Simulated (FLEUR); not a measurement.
# NiI2: parallel and opposed starts, part 2 of 2

A self-consistent run ends on one state, which hangs on the start. Several orders of NiI2 are started in FLEUR and their energies compared.

FLEUR MaX-R8.1; PBE with U = 6 eV on Ni d; all-electron FLAPW, Dirac cores, scalar-relativistic bands.

So far. Step 2 (Order 1, typed as ferro +): After 32 cycles the largest moment stands at 1.58 μB.

The database entry behind the starting cell differs from later determinations by our own check (c about 0.7 % short), so it need not match the best structure at ambient conditions.

## Step 3: Start 2: antiferro q=(0,0,1/2) +-

Reversing part of the moments tests the sign of the couplings between them.

This order needs a doubled cell of 6 atoms. The mesh is halved along the doubled vector, so that both cells sample the same points. The k list default-1 (kpts.xml, not shown) is a Γ-centred 8×8×4 mesh.

inp.xml

```
<?xml version="1.0" encoding="UTF-8" standalone="no"?>
<fleurInput fleurInputVersion="0.39">
   <comment>
      NiI2
   </comment>
   <calculationSetup>
      <cutoffs Kmax="3.6" Gmax="10.8" GmaxXC="10.8" numbands="0"/>
      <scfLoop itmax="120" minDistance="0.0001" maxIterBroyd="15" imix="Anderson" alpha="0.05" precondParam="0.0" spinf="2.0" sdNocoIR="T"/>
      <coreElectrons ctail="T" frcor="F" kcrel="0" coretail_lmax="0"/>
      <xcFunctional name="pbe" relativisticCorrections="F"/>
      <magnetism jspins="2"/>
      <soc l_soc="F" theta="0.0" phi="0.0" spav="F"/>
      <expertModes spex="0" secvar="F"/>
      <geometryOptimization l_f="F" forcealpha="1.0" forcemix="BFGS" epsdisp="0.00001" epsforce="0.00001"/>
      <ldaU l_linMix="F" mixParam="0.05" spinf="1.0"/>
   </calculationSetup>
   <cell>
      <bzIntegration valenceElectrons="104.0" mode="hist" fermiSmearingEnergy="0.00183747">
         <kPointListSelection listName="default-1"/>
         <xi:include xmlns:xi="http://www.w3.org/2001/XInclude" href="kpts.xml"> </xi:include>
      </bzIntegration>
      <xi:include xmlns:xi="http://www.w3.org/2001/XInclude" href="sym.xml"> </xi:include>
      <bulkLattice scale="1.0">
         <bravaisMatrix>
            <row-1>    3.6878005321568996     2.1291526299139196    12.3903042903569904</row-1>
            <row-2>   -3.6878005321568996     2.1291526299139196    12.3903042903569904</row-2>
            <row-3>    0.0000000000000000    -8.5166105196556785    24.7806085807139809</row-3>
         </bravaisMatrix>
      </bulkLattice>
   </cell>
   <atomSpecies>
      <species name="Nickel (Ni2.001" element="Ni" atomicNumber="28">
         <mtSphere radius="2.57" gridPoints="849" logIncrement="0.015"/>
         <atomicCutoffs lmax="10" lnonsphr="8"/>
         <electronConfig flipSpins="F">
            <coreConfig>(1s1/2) (2s1/2) (2p1/2) (2p3/2)</coreConfig>
            <valenceConfig>(3s1/2) (3p1/2) (3p3/2) (4s1/2) (3d3/2) (3d5/2)</valenceConfig>
            <stateOccupation state="(3d3/2)" spinUp="2.0" spinDown="1.2"/>
            <stateOccupation state="(3d5/2)" spinUp="3.0" spinDown="1.8"/>
         </electronConfig>
         <energyParameters s="4" p="4" d="3" f="4"/>
         <ldaU l="2" U="6.0" J="0.0" l_amf="F"/>
         <lo type="SCLO" l="0" n="3" eDeriv="0"/>
         <lo type="SCLO" l="1" n="3" eDeriv="0"/>
      </species>
      <species name="Nickel (Ni-2.001" element="Ni" atomicNumber="28">
         <mtSphere radius="2.57" gridPoints="849" logIncrement="0.015"/>
         <atomicCutoffs lmax="10" lnonsphr="8"/>
         <electronConfig flipSpins="F">
            <coreConfig>(1s1/2) (2s1/2) (2p1/2) (2p3/2)</coreConfig>
            <valenceConfig>(3s1/2) (3p1/2) (3p3/2) (4s1/2) (3d3/2) (3d5/2)</valenceConfig>
            <stateOccupation state="(3d3/2)" spinUp="1.2" spinDown="2.0"/>
            <stateOccupation state="(3d5/2)" spinUp="1.8" spinDown="3.0"/>
         </electronConfig>
         <energyParameters s="4" p="4" d="3" f="4"/>
         <ldaU l="2" U="6.0" J="0.0" l_amf="F"/>
         <lo type="SCLO" l="0" n="3" eDeriv="0"/>
         <lo type="SCLO" l="1" n="3" eDeriv="0"/>
      </species>
      <species name="Iodine (I)" element="I" atomicNumber="53">
         <mtSphere radius="2.57" gridPoints="849" logIncrement="0.015"/>
         <atomicCutoffs lmax="10" lnonsphr="8"/>
         <electronConfig flipSpins="F">
            <coreConfig>(1s1/2) (2s1/2) (2p1/2) (2p3/2) (3s1/2) (3p1/2) (3p3/2) (4s1/2) (3d3/2) (3d5/2) (4p1/2) (4p3/2)</coreConfig>
            <valenceConfig>(5s1/2) (4d3/2) (4d5/2) (5p1/2) (5p3/2)</valenceConfig>
            <stateOccupation state="(5p1/2)" spinUp="0.833333" spinDown="0.833333"/>
            <stateOccupation state="(5p3/2)" spinUp="1.666667" spinDown="1.666667"/>
         </electronConfig>
         <energyParameters s="5" p="5" d="5" f="4"/>
         <lo type="SCLO" l="2" n="4" eDeriv="0"/>
      </species>
   </atomSpecies>
   <atomGroups>
      <atomGroup species="Nickel (Ni2.001">
         <relPos label="                   1">.0000000000 .0000000000 .0000000000</relPos>
         <force calculate="T" relaxXYZ="TTT"/>
      </atomGroup>
      <atomGroup species="Nickel (Ni-2.001">
         <relPos label="                   2">.0000000000 .0000000000 1.000/2.000</relPos>
         <force calculate="T" relaxXYZ="TTT"/>
      </atomGroup>
      <atomGroup species="Iodine (I)">
         <relPos label="                   3">1.000/4.000 1.000/4.000 1.000/8.000</relPos>
         <relPos label="                   6">-1.000/4.000 -1.000/4.000 -1.000/8.000</relPos>
         <force calculate="T" relaxXYZ="TTT"/>
      </atomGroup>
      <atomGroup species="Iodine (I)">
         <relPos label="                   4">1.000/4.000 1.000/4.000 -3.000/8.000</relPos>
         <relPos label="                   5">-1.000/4.000 -1.000/4.000 3.000/8.000</relPos>
         <force calculate="T" relaxXYZ="TTT"/>
      </atomGroup>
   </atomGroups>
   <output dos="F" band="F" slice="F">
      <bandDOS minEnergy="-.5*Htr" maxEnergy="0.5*Htr" sigma="0.015" storeEVData="T"/>
      <plotting iplot="0" polar="F">
         <plot TwoD="T" vec1="  1.0  0.0  0.0" vec2="  0.0  1.0  0.0" vec3="  0.0  0.0  1.0" zero="  0.0  0.0  0.0" file="plot"/>
      </plotting>
      <moessbauerParams electricFieldGradient="F" isomerShift="F" coreHyperfine="F" valenceHyperfine="F"/>
   </output>
</fleurInput>
```

crystal.txt

```
NiI2
&input film=F cartesian=F /
1.95150000000  1.12669905030  6.55666666670
-1.95150000000  1.12669905030  6.55666666670
0.00000000000  -4.50679620120  13.11333333340
1.8897261246
1.0 1.0 1.0

6
28 0.00000000000  0.00000000000  0.00000000000 : 2.001
28 0.00000000000  0.00000000000  0.50000000000 : -2.001
53 0.25000000000  0.25000000000  0.12500000000
53 0.25000000000  0.25000000000  0.62500000000
53 0.75000000000  0.75000000000  0.37500000000
53 0.75000000000  0.75000000000  0.87500000000

&kpt div1=8 div2=8 div3=4 gamma=T /
```

Started as:

```console
$ OMP_NUM_THREADS=1 inpgen -f crystal.txt > inpgen.log  # inp.xml is then edited as shown
$ OMP_NUM_THREADS=1 mpirun -n 4 fleur_MPI > fleur.log
```

Output:

```text
[banner, memory and clock lines left out]
Welcome to FLEUR        (www.flapw.de)
      MaX-Release 8.1          (www.max-centre.eu)

 ========== k-point set info ==========
 Selected k-point list: default-1
 k-point list type: mesh
 0 x 0 x 0
 Number of k points: 80

 ------------Calculation Setup---------------------------
 Number of PE/node        :            4
 Number of OMP-threads    :            1
 k-points in parallel     :            4
 pe's per k-point         :            1
 No of k-point loops      :           20
 Eigenvalue solver        :       lapack
 Number of basis functions:         1003
 Approximate size of matrices (H+S) per k-point:         0.015 GB
 no density matrix found ... skipping LDA+U
 Reset of history
 Iteration:     1   Distance:      24.09785190 me/bohr^3
 Iteration:     2   Distance:      24.31818912 me/bohr^3
 Iteration:     3   Distance:      19.54111738 me/bohr^3
 Iteration:     4   Distance:      13.85358206 me/bohr^3
 Iteration:     5   Distance:      16.93479760 me/bohr^3
 Iteration:     6   Distance:      10.58477143 me/bohr^3
 Iteration:     7   Distance:      10.52305854 me/bohr^3
 Iteration:     8   Distance:       8.90548172 me/bohr^3
 Iteration:     9   Distance:       6.91220856 me/bohr^3
 Iteration:    10   Distance:       6.22191558 me/bohr^3
[... 24 iterations left out ...]
 Iteration:    35   Distance:       0.00107504 me/bohr^3
 Iteration:    36   Distance:       0.00045256 me/bohr^3
 Iteration:    37   Distance:       0.00024689 me/bohr^3
 Iteration:    38   Distance:       0.00020625 me/bohr^3
 Iteration:    39   Distance:       0.00017357 me/bohr^3
 Iteration:    40   Distance:       0.00036081 me/bohr^3
 Iteration:    41   Distance:       0.00044942 me/bohr^3
 Iteration:    42   Distance:       0.00030645 me/bohr^3
 Iteration:    43   Distance:       0.00030893 me/bohr^3
 Iteration:    44   Distance:       0.00004891 me/bohr^3

 ********************************************************************
 Run finished successfully
 Stop message:
   all done
 ********************************************************************

--- out.xml (last complete iteration) ---
<iteration numberForCurrentRun="   44" overallNumber="   44">
         [... left out ...]
         <bandgap value="1.4896229867" units="eV"/>
         <sumValenceSingleParticleEnergies value="-98.9681987486" units="Htr"/>
         <FermiEnergy value="0.1741695783" units="Htr"/>
         <valenceDensity>
            <mtCharges spin="1">
               <mtCharge atomType="1" total="9.3812258" s="1.2207709" p="3.2145970" d="4.9272564" f="0.0149902"/>
               <mtCharge atomType="2" total="7.8050749" s="1.2118629" p="3.2111137" d="3.3636378" f="0.0149872"/>
               <mtCharge atomType="3" total="7.4580716" s="0.8189698" p="1.6241836" d="5.0097620" f="0.0041133"/>
               <mtCharge atomType="4" total="7.4092445" s="0.8176407" p="1.5772724" d="5.0093434" f="0.0039858"/>
            </mtCharges>
            <mtCharges spin="2">
               <mtCharge atomType="1" total="7.8050749" s="1.2118629" p="3.2111137" d="3.3636378" f="0.0149872"/>
               <mtCharge atomType="2" total="9.3812258" s="1.2207709" p="3.2145970" d="4.9272564" f="0.0149902"/>
               <mtCharge atomType="3" total="7.4092445" s="0.8176407" p="1.5772724" d="5.0093434" f="0.0039858"/>
               <mtCharge atomType="4" total="7.4580716" s="0.8189698" p="1.6241836" d="5.0097620" f="0.0041133"/>
            </mtCharges>
            <spinDependentCharge spin="1" total="52.0000000" interstitial="5.0790672" mtSpheres="46.9209328"/>
            <spinDependentCharge spin="2" total="52.0000000" interstitial="5.0790672" mtSpheres="46.9209328"/>
            <totalCharge value="104.0000000001"/>
         </valenceDensity>
         [... left out ...]
         <magneticMomentsInMTSpheres units="muBohr">
            <globalMagMoment atomType="1" vec="0.00000   0.00000   1.57615"/>
            <localMagMoment atomType="1" vec="0.00000   0.00000   1.57615"/>
            <globalMagMoment atomType="2" vec="0.00000   0.00000  -1.57615"/>
            <localMagMoment atomType="2" vec="0.00000   0.00000  -1.57615"/>
            <globalMagMoment atomType="3" vec="0.00000   0.00000   0.04883"/>
            <localMagMoment atomType="3" vec="0.00000   0.00000   0.04883"/>
            <globalMagMoment atomType="4" vec="0.00000   0.00000  -0.04883"/>
            <localMagMoment atomType="4" vec="0.00000   0.00000  -0.04883"/>
         </magneticMomentsInMTSpheres>
         [... left out ...]
         <totalEnergy value="   -31517.8122421231" units="Htr">
            <sumOfEigenvalues value="   -19096.6577543774">
               <coreElectrons value="-18997.6895556288"/>
               <valenceElectrons value="-98.9681987486"/>
            </sumOfEigenvalues>
            <densityCoulombPotentialIntegral value="-51254.8643991514"/>
            <densityEffectivePotentialIntegral value="-52368.8163318397"/>
            <chargeDenXCDenIntegral value="-853.9372959591"/>
            <FockExchangeEnergyValence value="0.0000000000"/>
            <FockExchangeEnergyCore value="0.0000000000"/>
         [... left out ...]
            <dftUCorrection value="-1.7148557539"/>
            <tkbTimesEntropy value="0.0000000000"/>
            <freeEnergy value="-31517.8122421231"/>
            <extrapolationTo0K value="-31517.8122421231"/>
         </totalEnergy>
         [... left out ...]
         <ldaUDensityMatrixConvergence>
            <distance spin="1" distance="0.000009"/>
            <distance spin="2" distance="0.000009"/>
         </ldaUDensityMatrixConvergence>
         <densityConvergence units="me/bohr^3">
            <chargeDensity spin="1" distance="0.0000341135"/>
            <chargeDensity spin="2" distance="0.0000341145"/>
            <overallChargeDensity distance="0.0000489104"/>
            <spinDensity distance="0.0000475693"/>
         </densityConvergence>
      </iteration>
```

Elapsed: 17 min, on 4 MPI ranks of Intel Xeon Platinum 8375C at 2.90GHz (Ice Lake), shared host; peak memory 0.84 GiB; 67 min of CPU time.

Spin moment in the muffin-tin sphere by atom:

```tsv
atom	spin moment in the muffin-tin sphere (μB)
Ni1	1.58
Ni2	-1.58
I3	0.05
I4	-0.05
I5	-0.05
I6	0.05
```

Read from the output:

```
free energy                                                       : -857643.3625 eV
program's band gap on this mesh (in a metal only a level spacing) : 1.490 eV
magnetization                                                     : 0 μB
final state                                                       : antiferromagnetic
```

It lies 0.929 meV a seeded atom over the first start, and its largest moment is 1.58 μB against 1.58 μB.

## Step 4: Start 3: no spin polarisation

A spinless run shows what the cell costs with no moments; under a U that can hold a penalty on part-filled orbitals beside the lost exchange.

The k list default-1 (kpts.xml, not shown) is a Γ-centred 8×8×8 mesh.

inp.xml

```
<?xml version="1.0" encoding="UTF-8" standalone="no"?>
<fleurInput fleurInputVersion="0.39">
   <comment>
      NiI2
   </comment>
   <calculationSetup>
      <cutoffs Kmax="3.6" Gmax="10.8" GmaxXC="10.8" numbands="0"/>
      <scfLoop itmax="120" minDistance="0.0001" maxIterBroyd="15" imix="Anderson" alpha="0.05" precondParam="0.0" spinf="2.0" sdNocoIR="T"/>
      <coreElectrons ctail="T" frcor="F" kcrel="0" coretail_lmax="0"/>
      <xcFunctional name="pbe" relativisticCorrections="F"/>
      <magnetism jspins="1"/>
      <soc l_soc="F" theta="0.0" phi="0.0" spav="F"/>
      <expertModes spex="0" secvar="F"/>
      <geometryOptimization l_f="F" forcealpha="1.0" forcemix="BFGS" epsdisp="0.00001" epsforce="0.00001"/>
      <ldaU l_linMix="F" mixParam="0.05" spinf="1.0"/>
   </calculationSetup>
   <cell>
      <bzIntegration valenceElectrons="52.0" mode="hist" fermiSmearingEnergy="0.00183747">
         <kPointListSelection listName="default-1"/>
         <xi:include xmlns:xi="http://www.w3.org/2001/XInclude" href="kpts.xml"> </xi:include>
      </bzIntegration>
      <xi:include xmlns:xi="http://www.w3.org/2001/XInclude" href="sym.xml"> </xi:include>
      <bulkLattice scale="1.0">
         <bravaisMatrix>
            <row-1>    3.6878005321191054     2.1291526299328165    12.3903042903569904</row-1>
            <row-2>   -3.6878005321191054     2.1291526299328165    12.3903042903569904</row-2>
            <row-3>    0.0000000000000000    -4.2583052598656330    12.3903042903569904</row-3>
         </bravaisMatrix>
      </bulkLattice>
   </cell>
   <atomSpecies>
      <species name="Nickel (Ni)" element="Ni" atomicNumber="28">
         <mtSphere radius="2.57" gridPoints="849" logIncrement="0.015"/>
         <atomicCutoffs lmax="10" lnonsphr="8"/>
         <electronConfig flipSpins="F">
            <coreConfig>(1s1/2) (2s1/2) (2p1/2) (2p3/2)</coreConfig>
            <valenceConfig>(3s1/2) (3p1/2) (3p3/2) (4s1/2) (3d3/2) (3d5/2)</valenceConfig>
            <stateOccupation state="(3d3/2)" spinUp="1.600000" spinDown="1.600000"/>
            <stateOccupation state="(3d5/2)" spinUp="2.400000" spinDown="2.400000"/>
         </electronConfig>
         <energyParameters s="4" p="4" d="3" f="4"/>
         <ldaU l="2" U="6.0" J="0.0" l_amf="F"/>
         <lo type="SCLO" l="0" n="3" eDeriv="0"/>
         <lo type="SCLO" l="1" n="3" eDeriv="0"/>
      </species>
      <species name="Iodine (I)" element="I" atomicNumber="53">
         <mtSphere radius="2.57" gridPoints="849" logIncrement="0.015"/>
         <atomicCutoffs lmax="10" lnonsphr="8"/>
         <electronConfig flipSpins="F">
            <coreConfig>(1s1/2) (2s1/2) (2p1/2) (2p3/2) (3s1/2) (3p1/2) (3p3/2) (4s1/2) (3d3/2) (3d5/2) (4p1/2) (4p3/2)</coreConfig>
            <valenceConfig>(5s1/2) (4d3/2) (4d5/2) (5p1/2) (5p3/2)</valenceConfig>
            <stateOccupation state="(5p1/2)" spinUp="0.833333" spinDown="0.833333"/>
            <stateOccupation state="(5p3/2)" spinUp="1.666667" spinDown="1.666667"/>
         </electronConfig>
         <energyParameters s="5" p="5" d="5" f="4"/>
         <lo type="SCLO" l="2" n="4" eDeriv="0"/>
      </species>
   </atomSpecies>
   <atomGroups>
      <atomGroup species="Nickel (Ni)">
         <relPos label="                   1">.0000000000 .0000000000 .0000000000</relPos>
         <force calculate="T" relaxXYZ="TTT"/>
      </atomGroup>
      <atomGroup species="Iodine (I)">
         <relPos label="                   2">1.000/4.000 1.000/4.000 1.000/4.000</relPos>
         <relPos label="                   3">-1.000/4.000 -1.000/4.000 -1.000/4.000</relPos>
         <force calculate="T" relaxXYZ="TTT"/>
      </atomGroup>
   </atomGroups>
   <output dos="F" band="F" slice="F">
      <bandDOS minEnergy="-.5*Htr" maxEnergy="0.5*Htr" sigma="0.015" storeEVData="T"/>
      <plotting iplot="0" polar="F">
         <plot TwoD="T" vec1="  1.0  0.0  0.0" vec2="  0.0  1.0  0.0" vec3="  0.0  0.0  1.0" zero="  0.0  0.0  0.0" file="plot"/>
      </plotting>
      <moessbauerParams electricFieldGradient="F" isomerShift="F" coreHyperfine="F" valenceHyperfine="F"/>
   </output>
</fleurInput>
```

crystal.txt

```
NiI2
&input film=F cartesian=F /
1.95149999998  1.12669905031  6.55666666670
-1.95149999998  1.12669905031  6.55666666670
0.00000000000  -2.25339810062  6.55666666670
1.8897261246
1.0 1.0 1.0

3
28 0.00000000000  0.00000000000  0.00000000000
53 0.25000000000  0.25000000000  0.25000000000
53 0.75000000000  0.75000000000  0.75000000000

&kpt div1=8 div2=8 div3=8 gamma=T /
```

Output:

```text
[banner, memory and clock lines left out]
Welcome to FLEUR        (www.flapw.de)
      MaX-Release 8.1          (www.max-centre.eu)

 ========== k-point set info ==========
 Selected k-point list: default-1
 k-point list type: mesh
 0 x 0 x 0
 Number of k points: 68

 [... set-up left out ...]
 no density matrix found ... skipping LDA+U
 Reset of history
 Iteration:     1   Distance:      22.85467779 me/bohr^3
 Iteration:     2   Distance:      21.33560602 me/bohr^3
 Iteration:     3   Distance:      14.59381205 me/bohr^3
 Iteration:     4   Distance:       8.21849786 me/bohr^3
[...]
<sumOfEigenvalues value="    -9547.5921807388">
               <coreElectrons value="-9499.3142888818"/>
               <valenceElectrons value="-48.2778918571"/>
            </sumOfEigenvalues>
         [... left out ...]
            <freeEnergy value="-15758.8461430956"/>
            <extrapolationTo0K value="-15758.8453135964"/>
         </totalEnergy>
         [... left out ...]
         <ldaUDensityMatrixConvergence>
            <distance spin="1" distance="0.000001"/>
         </ldaUDensityMatrixConvergence>
         <densityConvergence units="me/bohr^3">
            <chargeDensity spin="1" distance="0.0000577216"/>
         </densityConvergence>
      </iteration>
```

Wall time 57 s (4 MPI ranks); peak memory 0.3 GiB; 3.8 min of CPU time.

Read from the output:

```yaml
free_energy: -428820.0492 eV
program_s_band_gap_on_this_mesh_in_a_metal_only_a_level_spacing: 0.006909 eV
final_state: non-magnetic (no spin polarisation)
```

It lies 1633 meV a seeded atom over the first start.

## Step 5: Energies of the orders

Free energies are divided by the number of seeded atoms, so that cells of unlike size compare. Wavevectors q in the names are fractions of the primitive cell's reciprocal vectors.

Orders:

```tsv
start	final state	typed order kept	energy over the lowest (meV a seeded atom)	largest sphere moment (μB)	net moment (μB a primitive cell)	mesh matched	CPU time (s)
ferro +	ferromagnetic	yes	0	1.577	2	yes	530.5
antiferro q=(0,0,1/2) +-	antiferromagnetic	yes	0.9285	1.576	0	yes	3995
no spin polarisation	non-magnetic	-	1633	0	0	yes	228.6
```

## Step 6: Outcome

- lowest state found: ferromagnetic (typed ferro +)
- largest site spin moment: 1.58 μB
- next finished state: antiferromagnetic, 0.929 meV a seeded atom higher
- spinless run over the lowest (under a U no clean measure of the moments): 1633 meV a seeded atom

The lowest state found is ferromagnetic, reached from the start ferro +, with moments up to 1.58 μB. The two lowest states lie so close that the mesh, the functional or spin–orbit coupling could swap them. Under a U a spinless run can be left with part-filled orbitals, which the U penalises, or fall into a low-spin state, so its energy is no clean measure of what the moments gain. This is the lowest of 3 finished starts, no proof of the ground state.

[Logs and program files are shortened in this print: banners, set-up blocks, solver, clock and traceback lines can be left out without a mark of their own.]

[Logs are printed without paths, hosts, clocks, repeated set-up lines and the standing remarks that a program may print on its own settings, such as how far it seeks lower states.]

[Hosts, paths, dates, database ids (printed as entryN), source tags and the programs' standing remarks are cut or masked in the printed files.]

[Where a cell is said to come from a database of computed structures, the database is the Materials Project.]
